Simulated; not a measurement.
# Collinear magnetic orders of EuSe

Wanted: the moments of EuSe and the energy of each order that was tried.

Main program and level: unnamed code; PBEsol with U = 6 eV on Eu f; plane-wave spin-polarised DFT, collinear, default PAW files, self-consistent single point.

### Step 1. Set-up

It takes space group Fm-3m (No. 225, cubic). The conventional cell has a = 6.191 Å, b = 6.191 Å, c = 6.191 Å, α = 90.00°, β = 90.00°, γ = 90.00°. Nearest to Eu lie 6 Se at 3.10 Å. Nearest to Se lie 6 Eu at 3.10 Å. Farther neighbours and most contacts between anions are not listed.

Coordinates:

```cif
data_structure
_symmetry_space_group_name_H-M 'Fm-3m'
_symmetry_Int_Tables_number 225
_cell_length_a 6.1910
_cell_length_b 6.1910
_cell_length_c 6.1910
_cell_angle_alpha 90.000
_cell_angle_beta 90.000
_cell_angle_gamma 90.000
_cell_volume 237.29
loop_
_atom_site_label
_atom_site_type_symbol
_atom_site_symmetry_multiplicity
_atom_site_Wyckoff_symbol
_atom_site_fract_x
_atom_site_fract_y
_atom_site_fract_z
_atom_site_occupancy
Eu1 Eu 4 a 0.00000 0.00000 0.00000 1
Se1 Se 4 b 0.50000 0.00000 0.00000 1
```

### Step 2. Start 1: ferro +

The first start has every moment pointing the same way.

Input file input.yaml:

```yaml
crystal:
  lattice:
    - [0.0, 3.0955, 3.0955]
    - [3.0955, 0.0, 3.0955]
    - [3.0955, 3.0955, 0.0]
  atoms:
    - { symbol: Eu, position: [0.0, 0.0, 0.0], spin: 7.0 }
    - { symbol: Se, position: [0.5, 0.5, 0.5] }
magnetization:
  spin_polarized: true
kpoints:
  mp_grid: { grid: [8, 8, 8] }
hamiltonian:
  xc: pbesol
  hubbard: { sites: [{ species: Eu, l: f, u_eff: 6.0 }] }
scf:
  occupations: { method: fermi_dirac, width: 0.05 }
checkpoint:
  write: ground.run
  compress: false
  write_wavefunctions: false
  write_every: 100000
```

Command:

```sh
$ dft run input.yaml --threads 4 --pin off --max-ram 8192MiB --backend cpu --events-out ev --progress --plain --runs-dir out
```

Numbers of over 12 decimals in the logs are rounded to 6 here.

The log of the run:

```text
Eu: projections on atomic orbitals take those of the free atom [Kr 4d10] 4f7 5s2 5p6 5d0 6s2, of charge +0.00 (hamiltonian.pseudopotentials.projection_atoms); the dataset's partial waves leave at most 1.0e-3 of an orbital's norm unspanned inside its sphere
Se: projections on atomic orbitals take those of the free atom [Ar] 3d10 4s2 4p4, of charge +0.00 (hamiltonian.pseudopotentials.projection_atoms); the dataset's partial waves leave at most 2.3e-6 of an orbital's norm unspanned inside its sphere
Engine: dft, aarch64-unknown-linux-gnu
Pseudopotentials: kind: paw
Pseudopotential: Eu, paw, valence charge 17, recommended cutoff 420 eV (normal), Eu.paw
Pseudopotential: Se, paw, valence charge 16, recommended cutoff 420 eV (normal), Se.paw
Functional definition: PBEsol
  exchange = pbesol_x
  correlation = pbesol_c
Crystal: 2 atoms, lattice volume = 59.323 Å³
Basis set: ecut = 420 eV, 1211 PW (Γ)
Bands: 27, of which v1, the nominal top of the filled ones, is band 17 counted from 1 (16 counted from 0)
Symmetry: 48 space group operations
Space group: Fm-3m (ITA 225), of the structure as read, at distance tolerance 3.9e-5 Å
Magnetic group: BNS 225.116 (UNI 1618), of the structure as read, at distance tolerance 3.9e-5 Å
k-points: 29 of 512
Non-local potential: Eu, projectors of the file, l = 0: 3, l = 1: 2, l = 2: 2, l = 3: 3
Non-local potential: Se, projectors of the file, l = 0: 2, l = 1: 2, l = 2: 3, l = 3: 1
PAW form: soft (Blöchl's): semilocal exchange-correlation on the pseudo side does not see the compensation charge
PAW frozen core: Eu, regenerated for the run's functional, and the local potential with it (the file was generated under x = pbe(κ = 0.804, μ = 0.219515), c = pbe(β = 0.066725))
PAW frozen core: Se, regenerated for the run's functional, and the local potential with it (the file was generated under x = pbe(κ = 0.804, μ = 0.219515), c = pbe(β = 0.066725))
PAW one-centre angular grid: Eu, 590 points (default); XC on 64 Gauss nodes
PAW one-centre angular grid: Se, 590 points (default); XC on 64 Gauss nodes
Initial density: superposition of atomic densities (chi_scale 0.1, normalization cell)
Initial wavefunctions: pseudopotential atomic-orbital guess
Functional: x = pbesol(κ = 0.804, μ = 0.123457), c = pbesol(β = 0.046)
SCF iter   1: F=—  HF=-14090.928975 eV  |F-HF|=—  |Δ(HF+E_count)|=         —  Δρ=5.35e-2 (↑5.35e-2 ↓3.06e-2)  dr2=1.85e0  dr2_m=5.35e-1  M=6.998 μB ∫|m|=7.088 μB  β_m=0.30  ethr=3.10e-3  ⟨swp⟩=6.1  Hψ=6607  notcnv=0  defer=4
preconditioner: auto → none  [insulator: Δε(μ)=0.218 eV  Ē_g=14.365 eV  σ=0.050 eV  W_gap=0.73  n_scr=14 (ndim 8)  ℏωp=22.1 eV  f_vac=0.000  D(μ)=0.12/eV (n_scr^D=0)  ε∞_Penn≈3.4]
SCF iter   2: F=—  HF=-14091.200271 eV  |F-HF|=—  |Δ(HF+E_count)|=   2.71e-1  Δρ=2.40e-2 (↑2.40e-2 ↓1.81e-2)  dr2=2.05e-1  dr2_m=1.90e-1  M=6.995 μB ∫|m|=7.094 μB  β_m=0.37  ethr=3.10e-3  ⟨swp⟩=3.1  Hψ=3640  notcnv=0
SCF iter   3: F=—  HF=-14091.896318 eV  |F-HF|=—  |Δ(HF+E_count)|=   6.96e-1  Δρ=1.60e-2 (↑1.60e-2 ↓9.16e-3)  dr2=8.22e-2  dr2_m=6.53e-2  M=7.000 μB ∫|m|=7.126 μB  β_m=0.52  ethr=6.21e-4  ⟨swp⟩=3.0  Hψ=2896  notcnv=0
SCF iter   4: F=—  HF=-14092.432448 eV  |F-HF|=—  |Δ(HF+E_count)|=   5.36e-1  Δρ=5.39e-3 (↑5.39e-3 ↓2.13e-3)  dr2=1.18e-2  dr2_m=5.44e-3  M=7.000 μB ∫|m|=7.149 μB  β_m=0.59  ethr=2.49e-4  ⟨swp⟩=3.5  Hψ=3456  notcnv=0
SCF iter   5: F=—  HF=-14092.474183 eV  |F-HF|=—  |Δ(HF+E_count)|=   4.17e-2  Δρ=3.16e-3 (↑3.16e-3 ↓1.10e-3)  dr2=4.02e-3  dr2_m=2.03e-3  M=7.000 μB ∫|m|=7.152 μB  β_m=0.66  ethr=3.58e-5  ⟨swp⟩=2.1  Hψ=3335  notcnv=0
SCF iter   6: F=—  HF=-14092.478984 eV  |F-HF|=—  |Δ(HF+E_count)|=   4.80e-3  Δρ=8.25e-4 (↑8.25e-4 ↓1.52e-4)  dr2=2.53e-4  dr2_m=1.09e-4  M=7.000 μB ∫|m|=7.145 μB  β_m=0.64  ethr=1.22e-5  ⟨swp⟩=3.1  Hψ=3067  notcnv=0
SCF iter   7: F=—  HF=-14092.479238 eV  |F-HF|=—  |Δ(HF+E_count)|=   2.54e-4  Δρ=2.64e-4 (↑2.64e-4 ↓7.00e-5)  dr2=2.91e-5  dr2_m=1.11e-5  M=7.000 μB ∫|m|=7.143 μB  β_m=0.79  ethr=7.66e-7  ⟨swp⟩=2.6  Hψ=2944  notcnv=0
Initial density: handed on by an earlier stage of this run
iter 1 solved again at ethr=1.21e-7 eV; its pass at ethr=3.03e-6 eV (dr2=3.98e-5 eV) is discarded
SCF iter   1: F=—  HF=-14092.479241 eV  |F-HF|=—  |Δ(HF+E_count)|=         —  Δρ=2.26e-4 (↑2.26e-4 ↓7.01e-5)  dr2=2.05e-5  dr2_m=8.53e-6  M=7.000 μB ∫|m|=7.142 μB  ethr=1.21e-7  ⟨swp⟩=2.0  Hψ=11672  notcnv=0
iteration 1: the SCF starts in the orbital order of the open f shells that the search before it chose, by its bands or by converging an SCF in each of two, with that order's moments; no other order was found more than 0.2 meV higher (one found slightly lower counts as degenerate)
preconditioner: auto → none  [insulator: Δε(μ)=0.689 eV  Ē_g=13.994 eV  σ=0.050 eV  W_gap=1.00  n_scr=14 (ndim 8)  ℏωp=22.1 eV  f_vac=0.016  D(μ)=0.00/eV (n_scr^D=0)  ε∞_Penn≈3.5]
SCF iter   2: F=—  HF=-14092.479276 eV  |F-HF|=—  |Δ(HF+E_count)|=   3.56e-5  Δρ=2.48e-4 (↑2.48e-4 ↓5.79e-5)  dr2=5.16e-5  dr2_m=5.67e-6  M=7.000 μB ∫|m|=7.141 μB  β_m=0.30  ethr=6.20e-8  ⟨swp⟩=2.1  Hψ=2639  notcnv=0
SCF iter   3: F=—  HF=-14092.479253 eV  |F-HF|=—  |Δ(HF+E_count)|=   2.27e-5  Δρ=1.85e-5 (↑1.74e-5 ↓1.85e-5)  dr2=2.51e-8  dr2_m=1.57e-7  M=7.000 μB ∫|m|=7.141 μB  β_m=0.30  ethr=3.03e-10  ⟨swp⟩=4.8  Hψ=7330  notcnv=0
SCF iter   4: F=—  HF=-14092.479254 eV  |F-HF|=—  |Δ(HF+E_count)|=   1.77e-7  Δρ=1.58e-5 (↑1.58e-5 ↓1.35e-5)  dr2=1.79e-8  dr2_m=1.05e-7  M=7.000 μB ∫|m|=7.141 μB  β_m=0.65  ethr=7.59e-11  ⟨swp⟩=3.5  Hψ=3924  notcnv=0
SCF iter   5: F=-14092.479254 eV  HF=-14092.479254 eV  |F-HF|=2.98e-8  |Δ(HF+E_count)|=   2.59e-7  Δρ=9.36e-6 (↑5.08e-6 ↓9.36e-6)  dr2=6.86e-8  dr2_m=2.11e-8  M=7.000 μB ∫|m|=7.141 μB  ethr=5.44e-11  ⟨swp⟩=4.2  Hψ=5255  notcnv=0
SCF 1 converged in 5 iterations: F = -14092.479254 eV  dr2 = 6.86e-8
  greatest PAW one-centre occupation: 1.000 electrons in one spin orbital (limit 2), on the Eu atom at site 0 (counted from 0), in its partial waves of l = 0
SCF converged after 12 iterations (7 of them in the search for the orbital order of the open f shells)
Magnetization: 7.0000 μB (20.0000 up, 13.0000 down)
Absolute magnetization: 7.1363 μB (∫|ρ↑−ρ↓|, with the PAW one-centre terms)
Spin contamination: 0.0091 ħ² per cell (⟨S²⟩ above its minimum at these occupations)
Per-site moments (μB) at R_I (Å): [(6.889568, 1.27689375), (-0.065698, 1.27689375)]
Free energy (F): -14092.479254 eV
Harris-Foulkes:  -14092.479254 eV  (|F-HF|=2.98e-8)
Internal energy: -14092.479248 eV  (E = F + TS)
E sigma→0 (E₀):  -14092.479251 eV
Entropy (-TS):   -0.000005 eV (-0.003 meV/atom)
Fermi energy:    9.480071 eV
--- Per-component energies (eV) ---
  E_band       = -391.115874
  E_kinetic    = 469.545210
  E_local      = -4422.603863  (includes V_loc(G=0)·N_el)
  E_nonlocal   = -109.585210
  E_hartree    = 2002.009000
  E_xc         = -278.970488
  E_vxc        = -300.134869  (∫ρ·V_xc dr)
  E_hubbard    = 0.106538  (on-site DFT+U / exact-exchange correction)
  E_vhub       = -20.750705  (the Hubbard potential's part of the band-sum identity)
  E_paw        = -8159.240509  (= ΣΔE_a)
  E_vpaw       = -11.611951  (= ΣTr[D̂ρ^β])
  E_aug_tail   = -0.000603  (compensation charges beyond the density's cutoff)
  E_ewald      = -3595.334603
  E_core_change = 1.595282  (= ΣΔE_core)
  E_smearing   = -0.000005  (= −TS)
  E_closure    = 0.000000  (closes the sum)
  Σ components = -14092.479254   (vs F -14092.479254, Δ=0.00e0)
--- Band table (eV; the first three rows and the last of 58) ---
  k-point 0 ↑: bands = [... 13 lower, 7.7679, 7.9340, 7.9340, 7.9340, 9.1400, 9.1400, 9.1400, 10.9272, ... 6 higher]
  k-point 1 ↑: bands = [... 13 lower, 7.7791, 7.9151, 7.9151, 7.9347, 8.5949, 8.8275, 8.8275, 11.4339, ... 6 higher]
  k-point 2 ↑: bands = [... 13 lower, 7.8016, 7.8724, 7.8724, 7.9363, 8.1313, 8.3204, 8.3204, 11.7761, ... 6 higher]
  k-point 28 ↓: bands = [... 13 lower, 12.8388, 12.8388, 14.3923, 15.0719, 16.0864, 18.1362, 18.1362, 18.2904, ... 6 higher]
Occupation matrices written to <dir>
```

The job ended after 4.6 s (4 threads of Arm Neoverse V1, shared host; peak memory 0.45 GiB; 15 s of CPU time).

Site moment by atom:

```tsv
atom	site moment (μB)
Eu1	6.89
Se2	-0.07
```

The run ends ferromagnetic, with moments up to 6.89 μB.

### Step 3. Order 2, typed as antiferro q=(0,0,1/2) +−

Wavevectors q are in fractions of the reciprocal vectors of the first cell as typed.

Now an order with opposed moments, at the same cutoff and smearing.

This order needs a doubled cell of 4 atoms.

input.yaml, the sections that differ from step 2:

```yaml
crystal:
  lattice:
    - [0.0, 3.0955, 3.0955]
    - [3.0955, 0.0, 3.0955]
    - [6.191, 6.191, 0.0]
  atoms:
    - { symbol: Eu, position: [0.0, 0.0, 0.0], spin: 7.0 }
    - { symbol: Eu, position: [0.0, 0.0, 0.5], spin: -7.0 }
    - { symbol: Se, position: [0.5, 0.5, 0.25] }
    - { symbol: Se, position: [0.5, 0.5, 0.75] }
kpoints:
  mp_grid: { grid: [8, 8, 4] }
# magnetization, hamiltonian, scf, checkpoint: as in step 2
```

The log of the run:

```text
[...]
Crystal: 4 atoms, lattice volume = 118.646 Å³
Basis set: ecut = 420 eV, 2381 PW (Γ)
Bands: 49, of which v1, the nominal top of the filled ones, is band 33 counted from 1 (32 counted from 0)
Symmetry: 12 space group operations
[...]
k-points: 35 of 256
[...]
Starting magnetic order: antiferromagnet; a translation exchanges its spin sublattices: spin-degenerate at every k-point
[...]
SCF iter   1: F=—  HF=-28181.756571 eV  |F-HF|=—  |Δ(HF+E_count)|=         —  Δρ=4.43e-2 (↑4.43e-2 ↓4.43e-2)  dr2=3.83e0  dr2_m=1.09e0  M=0.000 μB ∫|m|=13.940 μB  β_m=0.30  ethr=3.10e-3  ⟨swp⟩=5.9  Hψ=12664  notcnv=0  defer=73
[...]
spin=Collinear: Resta preconditioning applied to the charge; magnetization (m = ρ↑ − ρ↓) channel mixes plain (no charge-response kernel on spin).
SCF iter   2: F=—  HF=-28182.305615 eV  |F-HF|=—  |Δ(HF+E_count)|=   5.49e-1  Δρ=2.67e-2 (↑2.67e-2 ↓2.67e-2)  dr2=1.33e0  dr2_m=4.43e-1  M=-0.000 μB ∫|m|=14.010 μB  β_m=0.46  ethr=3.10e-3  ⟨swp⟩=4.2  Hψ=7204  notcnv=0
[...]
SCF iter   5: F=-28184.956409 eV  HF=-28184.956409 eV  |F-HF|=2.05e-8  |Δ(HF+E_count)|=   9.48e-7  Δρ=4.69e-6 (↑4.30e-6 ↓4.69e-6)  dr2=6.14e-8  dr2_m=1.03e-8  M=0.000 μB ∫|m|=14.218 μB  ethr=1.52e-10  ⟨swp⟩=7.3  Hψ=14372  notcnv=0
SCF 1 converged in 5 iterations: F = -28184.956409 eV  dr2 = 6.14e-8
[...]
SCF converged after 12 iterations (7 of them in the search for the orbital order of the open f shells)
Magnetization: 0.0000 μB (33.0000 up, 33.0000 down)
Absolute magnetization: 14.2190 μB (∫|ρ↑−ρ↓|, with the PAW one-centre terms)
[...]
Per-site moments (μB) at R_I (Å): [(6.895519, 1.27689375), (-6.895519, 1.27689375), (-5.506778778285036e-7, 1.27689375), (-5.506778779057637e-7, 1.27689375)]
Free energy (F): -28184.956409 eV
[...]
Internal energy: -28184.956409 eV  (E = F + TS)
E sigma→0 (E₀):  -28184.956409 eV
Entropy (-TS):   -0.000000 eV (-0.000 meV/atom)
Fermi energy:    9.446756 eV
[...]
--- Band table (eV; the first three rows and the last of 70) ---
  k-point 0 ↑: bands = [... 29 lower, 7.9514, 8.8212, 8.8373, 8.8373, 11.1341, 11.8771, 11.8771, 11.8812, ... 12 higher]
  k-point 1 ↑: bands = [... 29 lower, 7.9514, 8.3916, 8.6121, 8.6121, 11.6440, 12.1083, 12.1083, 12.1971, ... 12 higher]
  k-point 2 ↑: bands = [... 29 lower, 7.9514, 8.1709, 8.3795, 8.3795, 11.7731, 12.2036, 12.4940, 12.4940, ... 12 higher]
  k-point 34 ↓: bands = [... 29 lower, 7.9357, 7.9435, 7.9999, 8.0006, 12.4947, 12.8535, 12.8687, 13.0388, ... 12 higher]
Occupation matrices written to <dir>
```

The job ended after 20 s (4 threads; peak memory 0.72 GiB; 76 s of CPU time).

Site moment by atom:

```tsv
atom	site moment (μB)
Eu1	6.90
Eu2	-6.90
Se3	0.00
Se4	0.00
```

The run ends antiferromagnetic, with moments up to 6.90 μB, 0.525 meV an atom above the first run in free energy.

### Step 4. Start 3: antiferro q=(0,1/2,1/2) +−

The density is converged from the given moments; the state reached depends on that start.

The cell is doubled to 4 atoms to hold this order.

This run holds the same structure in another cell (b 4.378 → 8.755 Å, c 8.755 → 7.582 Å, α 60.0 → 30.0°, β 60.0 → 54.7°).

input.yaml, the sections that differ from step 3:

```yaml
crystal:
  lattice:
    - [0.0, 3.0955, 3.0955]
    - [6.191, 0.0, 6.191]
    - [6.191, 3.0955, 3.0955]
  atoms:
    - { symbol: Eu, position: [0.0, 0.0, 0.0], spin: 7.0 }
    - { symbol: Eu, position: [0.0, 0.5, 0.0], spin: -7.0 }
    - { symbol: Se, position: [0.5, 0.0, 0.5] }
    - { symbol: Se, position: [0.5, 0.5, 0.5] }
kpoints:
  mp_grid: { grid: [8, 4, 8] }
# magnetization, hamiltonian, scf, checkpoint: as in step 3
```

The log of the run:

```text
[...]
Crystal: 4 atoms, lattice volume = 118.646 Å³
Basis set: ecut = 420 eV, 2373 PW (Γ)
Bands: 49, of which v1, the nominal top of the filled ones, is band 33 counted from 1 (32 counted from 0)
Symmetry: 16 space group operations
[...]
k-points: 39 of 256
[...]
k-point 1 ↑: bands = [... 29 lower, 8.1580, 8.4030, 8.5908, 8.6466, 10.5197, 11.6687, 12.1391, 12.1883, ... 12 higher]
  k-point 2 ↑: bands = [... 29 lower, 8.0003, 8.0455, 8.1818, 8.2413, 11.5055, 12.0175, 12.7843, 12.8698, ... 12 higher]
  k-point 38 ↓: bands = [... 29 lower, 7.9314, 7.9314, 7.9340, 8.1231, 12.3170, 12.3170, 12.9518, 12.9518, ... 12 higher]
Occupation matrices written to <dir>
[key lines of the parts left out:]
SCF converged after 12 iterations (7 of them in the search for the orbital order of the open f shells)
Magnetization: -0.0000 μB (33.0000 up, 33.0000 down)
Free energy (F): -28184.948381 eV
Fermi energy:    9.468545 eV
```

Wall time 23 s (4 threads); peak memory 0.78 GiB; 86 s of CPU time.

Site moment by atom:

```tsv
atom	site moment (μB)
Eu1	6.89
Eu2	-6.89
Se3	0.02
Se4	-0.02
```

The run ends antiferromagnetic, with moments up to 6.89 μB, 2.53 meV an atom above the first run in free energy.

### Step 5. Ranking

Lowest of the starts tried; no proof of the ground state. Ranking, by row:

```tsv
typed order	final state	order kept	energy over the lowest (meV an atom)	energy (meV a magnetic atom)	largest moment (μB)	net moment (μB a cell)	atoms
ferro +	ferromagnetic	yes	0	0	6.89	7	2
antiferro q=(0,0,1/2) +-	antiferromagnetic	yes	0.525	1.049	6.896	0	4
antiferro q=(0,1/2,1/2) +-	antiferromagnetic	yes	2.532	5.064	6.886	0	4
```

### Step 6. Do the couplings give these energies?

Couplings from a run on the lowest state (constrained moments), the nearest shells, then any above a tenth of the largest J:

```tsv
pair	distance (Å)	mean J (meV)	range within the shell (meV)
Eu–Eu	4.38	0.331	0
Eu–Eu	6.19	-0.201	0
Eu–Eu	7.58	0.00115	0
Eu–Eu	8.76	0.00495	0
Eu–Eu	9.79	-6.8e-4	0
```

With E = −Σ J e·e over ordered pairs, summed pair by pair out to 10.72 Å, the orders cost (meV a magnetic atom):

```tsv
typed order	self-consistent	from the couplings
ferro +	0.0	0.0
antiferro q=(0,0,1/2) +-	1.0	1.6
antiferro q=(0,1/2,1/2) +-	5.1	5.3
```

### Step 7. Results

- lowest state found: ferromagnetic (typed ferro +)
- largest site moment in that state: 6.89 μB
- net moment a cell in that state: 7 μB
- next state: antiferromagnetic, 1.05 meV a magnetic atom higher

Of the runs that finished, the ferromagnetic state from the start «ferro +» lies lowest, with moments up to 6.89 μB, 1.0 meV a magnetic atom below the next, an antiferromagnetic state. The two lowest states lie so close that the mesh, the functional or spin–orbit coupling could swap them. The moments on Eu change by no more than 1 % between the orders, so they keep their size. The couplings rank the orders as the self-consistent runs do; the largest miss is 0.520 meV, on an order at 1.05 meV.

To bear in mind: Only 3 distinct collinear end states were compared; further patterns, canted and longer-period orders are not in the ranking. The cell is a database entry; whether it is the phase that this substance takes at low temperature was not checked, so the results belong to this structure alone. The 4f shell is half filled, so it carries no orbital moment to first order.

[Logs and program files are shortened in this print: banners, set-up blocks, solver, clock and traceback lines can be left out without a mark of their own.]

[Logs are printed without paths, hosts, clocks, repeated set-up lines and the standing remarks that a program may print on its own settings, such as how far it seeks lower states.]

[Hosts, paths, dates, database ids (printed as entryN), source tags and the programs' standing remarks are cut or masked in the printed files.]

[Where a cell is said to come from a database of computed structures, the database is the Materials Project.]
